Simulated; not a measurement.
# Quasiparticle gap of BiSI (Pnma), part 3 of 3

Wanted: the gap of BiSI (Pnma) with a many-body correction, and the time that it takes.

LDA, then G0W0 on it, plane waves, PAW. Known limits of the many-body steps: finite bands, screening cutoff and k mesh; no spin-orbit coupling in G0W0; screening cutoff under 40 eV in some runs.

So far. Step 2 (Bands along the symmetry lines): Over mesh and path the gap is 1.620 eV, from k = (0.000, 0.000, 0.400) to k = (0.300, 0.000, 0.500). The least direct gap found is 1.675 eV, at k = (0.000, 0.000, 0.400). On the 4×6×2 mesh alone the same run gives 1.658 eV, so that mesh misses an edge of LDA: 1.658 − 1.620 = +0.038 eV. Step 3 (The quasiparticle correction): Over 11 of 12 irreducible mesh points the G0W0 gap is 2.475 eV, from k = (0.000, 0.000, -0.500) to k = (-0.500, 0.000, -0.500).

The database entry behind the starting cell differs from later determinations by our own check (about 0.6 % short), so it need not match the best structure at ambient conditions.

In doubt: masses and optical values from hybrid runs of this build are listed as unsure (in some of the runs), which bears on the screening that GW takes from such a start.

## 4. Spin-orbit coupling in LDA

This run has two-component orbitals with spin-orbit coupling.

This step: DFT, LDA with spin-orbit coupling, plane waves, PAW.

Input file input.yaml:

```yaml
crystal:
  lattice:
    - [8.46, 0.0, 0.0]
    - [0.0, 4.14, 0.0]
    - [0.0, 0.0, 10.15]
  atoms:
    - { symbol: Bi, position: [0.1320060438, 0.25, 0.8749176334] }
    - { symbol: Bi, position: [0.8679939562, 0.75, 0.1250823666] }
    - { symbol: Bi, position: [0.6320060438, 0.25, 0.6250823666] }
    - { symbol: Bi, position: [0.3679939562, 0.75, 0.3749176334] }
    - { symbol: S, position: [0.8388815595, 0.25, 0.9515667406] }
    - { symbol: S, position: [0.1611184405, 0.75, 0.0484332594] }
    - { symbol: S, position: [0.3388815595, 0.25, 0.5484332594] }
    - { symbol: S, position: [0.6611184405, 0.75, 0.4515667406] }
    - { symbol: I, position: [0.5138404641, 0.25, 0.16973539] }
    - { symbol: I, position: [0.4861595359, 0.75, 0.83026461] }
    - { symbol: I, position: [1.0138404641, 0.25, 0.33026461] }
    - { symbol: I, position: [-0.0138404641, 0.75, 0.66973539] }
kpoints:
  mp_grid: { grid: [4, 6, 2] }
  band_path:
    path:
      - [0.0, 0.0, 0.0]
      - [0.5, 0.0, 0.0]
      - [0.5, 0.5, 0.0]
      - [0.0, 0.5, 0.0]
      - [0.0, 0.0, 0.5]
      - [0.5, 0.0, 0.5]
      - [0.5, 0.5, 0.5]
      - [0.0, 0.5, 0.5]
      - [0.0, 0.0, 0.4]
      - [0.3, 0.0, 0.5]
    npoints: 1
hamiltonian:
  xc: lda
scf:
  occupations: { method: fixed }
  n_extra_bands: 16
magnetization:
  noncollinear: true
  spin_orbit: true
output:
  eigenvalues: true
  write_density: true
  write_potential: true
  elf: true
  volumetric_format: npy
```

Command:

```console
$ dft run input.yaml --threads 3 --pin off --max-ram 92160MiB --backend cuda --events-out ev --progress --plain --runs-dir out --devices 1 --max-vram 13GiB
```

Numbers of over 12 decimals in the logs are rounded to 6 here.

Log:

```text
[...]
GPUs: using 1 of 1 available (devices: 1).
[...]
non-collinear run that drives no moment, with spin-orbit: no starting moment large enough to seed its density (crystal.atoms[].spin), no starting occupations that ask for one, no magnetisation constraint and no magnetic field, so the semilocal B_xc is pinned to zero
[...]
GPU FFT provider: cuFFT
GPU libraries: cuBLAS 13.8.2, cuFFT 12.4.0, cuSOLVER 12.3.4
Crystal: 12 atoms, lattice volume = 355.498 Å³
Basis set: ecut = 420 eV, 6893 PW (Γ)
Bands: 168, of which v1, the nominal top of the filled ones, is band 152 counted from 1 (151 counted from 0)
Symmetry: 8 space group operations + 8 with time reversal
[...]
k-points: 24 of 48
Projection manifold: j_resolved (fully-relativistic pseudo-atomic orbitals)
[...]
GPU buffer pool allocated for 129600 grid points (all kernels)
[...]
SCF iter   1: F=—  HF=-81423.479439 eV  |F-HF|=—  |Δ(HF+E_count)|=         —  Δρ=3.44e-2  dr2=1.47e1  dr2_m=0.00e0 (ungated)  ethr=3.10e-3  |M|=0.00e0 ∫|m|=0.00e0 μB  |m|>n=0.0e0 m-floor=0.0e0 τ_xc=0.0e0  β_m=0.30  ⟨swp⟩=5.5  Hψ=8740  notcnv=0  defer=264
[...]
spin=Noncollinear: Resta preconditioning applied to the charge; magnetization (m_x, m_y, m_z) channels mix plain (no charge-response kernel on spin).
SCF iter   2: F=—  HF=-81421.187787 eV  |F-HF|=—  |Δ(HF+E_count)|=    2.29e0  Δρ=1.95e-2  dr2=3.90e0  dr2_m=0.00e0 (ungated)  ethr=3.10e-3  |M|=0.00e0 ∫|m|=0.00e0 μB  |m|>n=0.0e0 m-floor=0.0e0 τ_xc=0.0e0  β_m=0.45  ⟨swp⟩=3.1  Hψ=2705  notcnv=0  defer=274
[...]
SCF iter   9: F=-81420.297474 eV  HF=-81420.297474 eV  |F-HF|=1.10e-8  |Δ(HF+E_count)|=   3.90e-8  Δρ=2.29e-6  dr2=2.63e-8  dr2_m=0.00e0 (ungated)  ethr=6.58e-11  |M|=0.00e0 ∫|m|=0.00e0 μB  |m|>n=0.0e0 m-floor=0.0e0 τ_xc=0.0e0  ⟨swp⟩=11.8  Hψ=10651  notcnv=0
SCF 1 converged in 9 iterations: F = -81420.297474 eV  dr2 = 2.63e-8
[...]
SCF converged after 9 iterations
Magnetization: |M| = 0.0000 μB,  M = (+0.0000, +0.0000, +0.0000) μB
Absolute magnetization: 0.0000 μB (∫|m|)
  site 0: m = (+0.0000, +0.0000, +0.0000) μB, |m| = 0.0000 μB  (R = 1.07 Å)
  site 1: m = (+0.0000, +0.0000, +0.0000) μB, |m| = 0.0000 μB  (R = 1.07 Å)
  site 2: m = (+0.0000, +0.0000, +0.0000) μB, |m| = 0.0000 μB  (R = 1.07 Å)
  site 3: m = (+0.0000, +0.0000, +0.0000) μB, |m| = 0.0000 μB  (R = 1.07 Å)
  site 4: m = (+0.0000, +0.0000, +0.0000) μB, |m| = 0.0000 μB  (R = 1.07 Å)
  site 5: m = (+0.0000, +0.0000, +0.0000) μB, |m| = 0.0000 μB  (R = 1.07 Å)
  site 6: m = (+0.0000, +0.0000, +0.0000) μB, |m| = 0.0000 μB  (R = 1.07 Å)
  site 7: m = (+0.0000, +0.0000, +0.0000) μB, |m| = 0.0000 μB  (R = 1.07 Å)
  site 8: m = (+0.0000, +0.0000, +0.0000) μB, |m| = 0.0000 μB  (R = 1.31 Å)
  site 9: m = (+0.0000, +0.0000, +0.0000) μB, |m| = 0.0000 μB  (R = 1.31 Å)
  site 10: m = (+0.0000, +0.0000, +0.0000) μB, |m| = 0.0000 μB  (R = 1.31 Å)
  site 11: m = (+0.0000, +0.0000, +0.0000) μB, |m| = 0.0000 μB  (R = 1.31 Å)
Free energy (F): -81420.297474 eV
[...]
Internal energy: -81420.297474 eV  (E = F + TS)
E sigma→0 (E₀):  -81420.297474 eV
Fermi energy:    7.295059 eV
[...]
--- Band table (eV; the first three rows and the last of 24) ---
  k-point 0: bands = [... 148 lower, 6.8457, 6.8457, 7.0475, 7.0475, 8.3604, 8.3604, 9.0132, 9.0132, ... 12 higher]
  k-point 1: bands = [... 148 lower, 7.2951, 7.2951, 7.2951, 7.2951, 8.4062, 8.4062, 8.4062, 8.4062, ... 12 higher]
  k-point 2: bands = [... 148 lower, 7.0890, 7.0890, 7.2482, 7.2482, 8.6686, 8.6686, 8.9403, 8.9403, ... 12 higher]
  k-point 23: bands = [... 148 lower, 6.8557, 6.8557, 6.8557, 6.8557, 9.3461, 9.3461, 9.3461, 9.3461, ... 12 higher]
```

Run time: 27 s. Hardware: 1 × NVIDIA H100 80GB HBM3 (shared by 6 runs) with 3 threads of AMD EPYC 7R13 (Zen 3), shared host; peak memory 2.4 GiB.

Numbers from this step:

```yaml
gap: 0.9974 eV
valence_top_at: k = (0.000, 0.000, 0.400)
conduction_bottom_at: k = (0.000, 0.000, 0.400)
least_direct_gap: 0.9974 eV
```

Over mesh and listed points the gap is 0.997 eV, direct, at k = (0.000, 0.000, 0.400). On the 4×6×2 mesh alone the same run gives 1.043 eV, so that mesh misses an edge of LDA+SOC: 1.043 − 0.997 = +0.046 eV. LDA+SOC against LDA: 0.997 − 1.620 = −0.623 eV. Mesh, set of files and cutoff are the same, but the conduction bottom lies at another k point, so this need not be the shift of one pair of states. The spin-orbit run sees mesh and listed points alone, so its gap is an upper bound: the coupling can move an edge off these points, and the change over the zone, its sign included where it is small, is not known.

## 5. Side by side

Each gap is the least one over the points named; times are wall times on shared hosts, not benchmarks. A G0W0 time includes the run's own self-consistent start. Runs with listed points see these and the mesh alone, so an edge that moves elsewhere is missed. Rows marked * are further runs, not shown as steps, whose inputs differ from the G0W0 step on the same start in the columns given; solver thresholds can differ too.

| level | mesh | files, cutoff | bands summed, screening | points | gap (eV) | valence top | conduction bottom | least direct gap (eV) | time |
| --- | --- | --- | --- | --- | --- | --- | --- | --- | --- |
| LDA | 4×6×2 | soft_2 PAW, 420 eV | - | mesh and path | 1.620 | (0.000, 0.000, 0.400) | (0.300, 0.000, 0.500) | 1.675 | 18 s |
| LDA+SOC | 4×6×2 | soft_2 PAW, 420 eV | - | mesh and listed points | 0.997 | (0.000, 0.000, 0.400) | (0.000, 0.000, 0.400) | 0.997 | 27 s |
| G0W0@LDA* | 2×4×2 | soft_2 PAW, 420 eV | 250, 36 eV | 11 of 12 irreducible mesh points | 2.399 | (0.000, 0.000, -0.500) | (-0.500, 0.000, -0.500) | 2.399 | 33 s |
| G0W0@LDA* | 2×4×2 | soft_2 PAW, 420 eV | 569, 72 eV | 11 of 12 irreducible mesh points | 2.440 | (0.000, 0.000, -0.500) | (-0.500, 0.000, -0.500) | 2.455 | 73 s |
| G0W0@LDA | 2×4×2 | soft_2 PAW, 420 eV | 1137, 120 eV | 11 of 12 irreducible mesh points | 2.475 | (0.000, 0.000, -0.500) | (-0.500, 0.000, -0.500) | 2.498 | 2.2 min |
| G0W0@LDA* | 2×4×2 | soft_2 PAW, 420 eV | 1137, 120 eV, plasmon pole | 11 of 12 irreducible mesh points | 2.488 | (0.000, 0.000, -0.500) | (-0.500, 0.000, -0.500) | 2.502 | 2.6 min |

## 6. What came out

```json
{
  "LDA gap over mesh and path": "1.620 eV, from k = (0.000, 0.000, 0.400) to k = (0.300, 0.000, 0.500)",
  "G0W0@LDA gap over 11 of 12 irreducible mesh points": "2.475 eV, from k = (0.000, 0.000, -0.500) to k = (-0.500, 0.000, -0.500)",
  "LDA+SOC gap over mesh and listed points": "0.997 eV",
  "GW settings": "2×4×2 mesh, 1061 empty bands, screening to 120 eV",
  "known limits": "finite bands, screening cutoff and k mesh; no spin-orbit coupling in G0W0; screening cutoff under 40 eV in some runs"
}
```

Over 11 of 12 irreducible mesh points the G0W0 gap is 2.475 eV, from k = (0.000, 0.000, -0.500) to k = (-0.500, 0.000, -0.500). The LDA gap of this run on the mesh is 1.706 eV. The two states that bound the G0W0 gap lie that far apart at the start, so the correction of the gap is 2.475 − 1.706 = +0.769 eV. The valence state moves by 6.854 − 7.221 = −0.367 eV and the conduction state by 9.329 − 8.927 = +0.402 eV, on the run's own scale; with 250 bands the edge states move by +0.306 and +0.999 eV, so the split between the edges depends on the bands and cutoff. Over mesh and path, LDA puts the valence top at k = (0.000, 0.000, 0.400) and conduction bottom at k = (0.300, 0.000, 0.500), where no G0W0 correction was computed. The G0W0 gap over the whole zone is therefore not known from this run; at its settings it can only be equal to or under the 2.475 eV found, and no correction is carried over from another point. For the start itself the gap is 1.620 eV over mesh and path and 1.706 eV on the mesh of the G0W0 run, in runs that differ in mesh (4×6×2 and 2×4×2). From 250 bands and 36 eV to 1137 bands and 120 eV the gap moves by 2.475 − 2.399 = +0.076 eV (rung by rung 2.399, 2.440, 2.475 eV); bands and screening cutoff rise together, so their parts are not told apart. A line in one over the bands through the two highest rungs gives 2.475 + (2.475 − 2.440) × 569 / (1137 − 569) = 2.510 eV, and through the pair below 2.440 + (2.440 − 2.399) × 250 / (569 − 250) = 2.472 eV. The two differ by 0.038 eV, not under the 0.030 eV asked, so the law does not hold well over these rungs and the limit is not known. With the plasmon pole model in place of the contour deformation model and all else as in the G0W0@LDA row with 1137 bands, the gap differs by 2.488 − 2.475 = +0.013 eV. G0W0 on other starts in this series, not shown as steps and not all at these settings: 2.819 eV on HSE06 (2×4×2, soft_2 PAW, 1137 bands, 120 eV) and 3.000 eV on PBE0 (2×4×2, soft_2 PAW, 1137 bands, 120 eV). LDA+SOC against LDA: 0.997 − 1.620 = −0.623 eV. Mesh, set of files and cutoff are the same, but the conduction bottom lies at another k point, so this need not be the shift of one pair of states. The spin-orbit run sees mesh and listed points alone, so its gap is an upper bound: the coupling can move an edge off these points, and the change over the zone, its sign included where it is small, is not known. What spin-orbit coupling does to the G0W0 levels was not computed, so no sum with the G0W0 gap is formed. The G0W0 runs are scalar-relativistic. No pair of G0W0 runs that differ in the mesh alone is shown (2×4×2 is a supercell whose nearest images lie 17 Å apart), so the error from the mesh is not known here. G0W0@LDA runs of this series with other atomic data on the same mesh, not shown as steps, give 2.496 eV (hard PAW, 520 eV, 1664 bands, screening to 156 eV); where bands and cutoffs differ too, the part of the files is not isolated. A screening cutoff under 40 eV is crude: G0W0@LDA with 250 bands at 36 eV.

[Paths, hosts, dates, memory and timing lines, banners, echoed tables and standing remarks are left out of the program output.]

[Logs are printed without paths, hosts, clocks, repeated set-up lines and the standing remarks that a program may print on its own settings, such as how far it seeks lower states.]

[Runs of the session that timed out or met a known fault of the program may be left out.]

[Cells called generated may have been cut or substituted from an entry of the Crystallography Open Database or the Materials Project.]

[Hosts, paths, dates, database ids (printed as entryN), source tags and the programs' standing remarks are cut or masked in the printed files.]

[Where an RPA ε∞ is given, it is that of the G0W0 mesh and is not shown converged in it. Names of k-points follow the symmetry that the program found, which can be lower than the space group named. Band edges on a path are those of the sampled points; other points can move an edge, and change direct to indirect where valleys lie close.]

[Hybrid gaps are those of their k-mesh and are not shown converged in it.]
